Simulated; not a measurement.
# Copper: zero-point energy, heat capacity and entropy at 100 K from a 2×2×2 phonon mesh

A phonon calculation on a small supercell is cheap, and it is tempting to read the vibrational part of a free energy straight from its few frequencies. For fcc copper, the smallest useful mesh contains the zone centre and two kinds of zone-boundary point. The question is how well these alone give the zero-point energy, the heat capacity and the entropy at 100 K. The first attempt below contains an error in the averaging, which is found and corrected further on.

## From one oscillator to the crystal

In the harmonic approximation each phonon mode is an independent oscillator with levels $\hbar\omega(m+\tfrac12)$. With $x=\hbar\omega/k_BT$, its partition function is a geometric series:

$$\zeta=\sum_{m=0}^{\infty}e^{-x(m+1/2)}=\frac{e^{-x/2}}{1-e^{-x}}.$$

The mean energy follows from $u=-\partial\ln\zeta/\partial(1/k_BT)$:

$$u=\frac{\hbar\omega}{2}+\frac{\hbar\omega}{e^x-1}.$$

The first term is the zero-point energy. Since $dx/dT=-x/T$ at fixed frequency, differentiating the second gives

$$c=\frac{du}{dT}=k_B\frac{x^2e^x}{(e^x-1)^2}.$$

The entropy is $s=k_B\ln\zeta+u/T$. The terms in $x/2$ cancel, leaving

$$s=k_B\left[\frac{x}{e^x-1}-\ln(1-e^{-x})\right].$$

For the crystal, these functions are summed over the branches $j$ and averaged over the Brillouin zone, of volume $\Omega$. A mesh of $N_q$ points replaces the integral by a sum:

$$\frac{1}{\Omega}\int_\Omega\sum_j f(\omega_{\mathbf qj})\,d^3q\;\approx\;\frac{1}{N_q}\sum_{\mathbf q}\sum_j f(\omega_{\mathbf qj}).$$

This is the main approximation under test. A wave that repeats after two cells along each lattice vector has components 0 or ½ in units of the reciprocal lattice vectors. The 2×2×2 mesh therefore holds exactly the vibrations of a periodic supercell of eight primitive cells, here eight atoms with 24 modes.

## The frequencies

| quantity | symbol | value | unit | origin |
| --- | --- | --- | --- | --- |
| temperature | $T$ | 100 | K | chosen condition |
| atoms in the cell | $n$ | 1 | – | from the cell |

Constants: 0.12398 meV per cm⁻¹; $R$ = 8.3145 J/(mol K).

The frequencies were computed by linear response with the PBE functional. Starting structures of one or more of the runs were taken from the Crystallography Open Database.

The runs behind the computed values (settings):

| task | program | k mesh | q mesh or supercell | cutoff | occupations | volume an atom (Å³) | gap on the mesh (eV) |
| --- | --- | --- | --- | --- | --- | --- | --- |
| phonons by linear response | unnamed code | 24×24×24 | 4×4×4 | 420 eV | methfessel-paxton 0.2 eV | 11.957 | none |

Computed frequencies (cm⁻¹) at the irreducible points of the 2×2×2 mesh; q in units of the reciprocal lattice vectors; no macroscopic field at q = 0, where the three acoustic modes are set to zero (computed: unnamed code, DFT PBE, scalar-relativistic, plane waves, PAW):

| q | points in the star | mode 1 | mode 2 | mode 3 |
| --- | --- | --- | --- | --- |
| (0, 0, 0) | 1 | 0 | 0 | 0 |
| (0, 0, 0.5) | 4 | 113.3 | 113.3 | 242.3 |
| (0, 0.5, 0.5) | 3 | 168.2 | 168.2 | 238.1 |

The point (0, 0, 0.5) is L and (0, 0.5, 0.5) is X. With one atom in the cell there are only acoustic branches, so all three modes at the zone centre have zero frequency.

For a wavenumber $\tilde\nu$ in cm⁻¹ and $T$ in kelvin, $x=1.4388\,\tilde\nu/T$. Putting each non-zero frequency into the formulas for $c$ and $s$, and adding the modes at each point, gives the following sums.

Sums over the modes of non-zero frequency at each point, with x = 1.4388 ν̃/T (arithmetic):

| points in the star | Σ ν̃ (cm⁻¹) | Σ C/k_B | Σ S/k_B |
| --- | --- | --- | --- |
| 1 | 0 | 0 | 0 |
| 4 | 468.9 | 2.006 | 1.371 |
| 3 | 574.5 | 1.662 | 0.8068 |

## Zero-point energy, first attempt

Three distinct points are listed, so their wavenumber sums are averaged and multiplied by half the energy conversion:

$$Z=\frac{0.12398}{2}\times\frac{0.0+468.9+574.5}{3\times1}=21.56\ \text{meV per atom}.$$

A count of modes tests this average. It gives the three zero-frequency modes a share of three in nine. The eight-atom supercell has only three uniform translations among its 24 modes, a share of one in eight. The average is not that of the supercell.

The fault is the missing weight of each point. Symmetry turns L into four equivalent points and X into three, while the zone centre stands alone. With $w_s$ points in star $s$, the mesh average is

$$\frac{1}{8}\sum_s w_s\sum_j f(\omega_{sj}),\qquad \sum_s w_s=1+4+3=8.$$

The corrected zero-point energy is

$$Z=\frac{0.12398}{2}\times\frac{1\times0.0+4\times468.9+3\times574.5}{8\times1}=27.89\ \text{meV per atom}.$$

## Heat capacity

With the same weights, and with the zero-frequency modes dropped, the heat capacity per mole of atoms is

$$C'=8.3145\times\frac{1\times0.0+4\times2.006+3\times1.662}{8\times1}=13.52\ \text{J/(mol K)}.$$

Dropping those modes loses a real contribution, because the zone centre stands for the region of long waves around it. As $x\to0$, $c\to k_B$, so each of the three modes can be counted as classical:

$$C_V=13.52+\frac{3\times8.3145}{8\times1}=16.64\ \text{J/(mol K)}.$$

## Entropy

The same limit fails for the entropy, where $s/k_B\to1-\ln x$ diverges. The integral over the region remains finite, because the volume element $q^2\,dq$ suppresses the logarithm; only the value at the single point is unusable. The three modes are left out and the result is scaled from 21 modes to 24, which assigns them the mean entropy of the others:

$$S=8.3145\times\frac{1\times0.0+4\times1.371+3\times0.8068}{8\times1}\times\frac{24\times1}{24\times1-3}=9.389\ \text{J/(mol K)}.$$

## Comparison with a dense mesh

The reference is a sum over a dense mesh, interpolated from a computed 4×4×4 mesh at the same PBE level. It tests the sampling, not the functional or the harmonic approximation, and it carries the interpolation error of its own finite mesh.

| quantity | estimate | reference | unit | estimate less reference |
| --- | --- | --- | --- | --- |
| zero-point energy, against the sum over a dense mesh interpolated from the 4×4×4 mesh | 27.89 | 30.03 (a) | meV | −2.1 (−7.1 %) |
| heat capacity without the zero-frequency modes, against the sum over a dense mesh interpolated from the 4×4×4 mesh | 13.52 | 16.16 (a) | J/(mol K) | −2.64 (−16.3 %) |
| heat capacity with them, against the sum over a dense mesh interpolated from the 4×4×4 mesh | 16.64 | 16.16 (a) | J/(mol K) | +0.48 (+3.0 %) |
| entropy, against the sum over a dense mesh interpolated from the 4×4×4 mesh | 9.389 | 10.33 (a) | J/(mol K) | −0.94 (−9.1 %) |

(a) Full calculation: unnamed code, DFT PBE, scalar-relativistic, plane waves, PAW.

The zero-point energy is too low by 7.1 %, and the entropy by 9.1 %. The heat capacity is too high by 3.0 % if the zone-centre modes are counted as classical, but too low by 16.3 % if they are dropped. The coarse mesh thus serves for estimates at the level of ten per cent, provided the long waves are not simply discarded from the heat capacity.

## What the misses say about copper

The size of the zone-centre error can be argued from a linear dispersion in a spherical zone. The central region has one eighth of the volume, hence half the radius and half the mean frequency of the whole. It would then supply $\tfrac18\times\tfrac12=\tfrac1{16}$ of the zero-point energy, about 6 %. In the full calculation the branches flatten towards the zone boundary, so the central region has more than half the mean frequency and its share is nearer 8 %. The mesh assigns it nothing, which is enough to account for the whole shortfall.

The reference zero-point energy of about 30 meV, shared by three modes per atom, means a typical quantum of 20 meV. In the central region a linear dispersion would make it 10 meV; the full calculation gives roughly 13 meV, against a thermal energy of about 9 meV at 100 K, so $x$ is roughly 1.5. Writing $c/k_B=(x/2)^2/\sinh^2(x/2)\approx1-x^2/12$ shows that the classical value is too high by a little under 0.2 $k_B$ per mode. With three such modes among eight atoms, this adds roughly 0.6 J/(mol K), which has the right sign and is enough to account for the whole excess.

The entropy rises steeply towards low frequencies, so it has to be averaged over the central region and not taken at the mean $x$. The computed branches give about 0.8 $k_B$ per central mode, while the scaling assigns about 0.4 $k_B$. That alone would lower $S$ by more than 1 J/(mol K), which exceeds the actual miss of 0.94 J/(mol K). The boundary points must therefore err upwards and cancel part of it. The full calculation traces this to L, which carries half the weight of the mesh and has soft transverse modes: its entropy lies above the average over its surroundings, while that at X lies below.

Copper has no optical branches to give the zone centre a finite frequency, so one eighth of this mesh is spent on a point that describes its surroundings poorly. A mesh shifted away from the zone centre would sample the acoustic branches at finite frequency and converge faster.

Measured cost of this study's runs, whether or not they are used above (PBE, Cu, 1 atom, k-mesh 24×24×24, cutoff 420 eV), all on 4 threads of Arm Neoverse V2, shared host:

| run | q-mesh | runs | wall time |
| --- | --- | --- | --- |
| cell relaxation | – | 2 | 2.1 to 4.2 s each |
| DFPT phonons | 4×4×4 | 1 | 4.5 min |
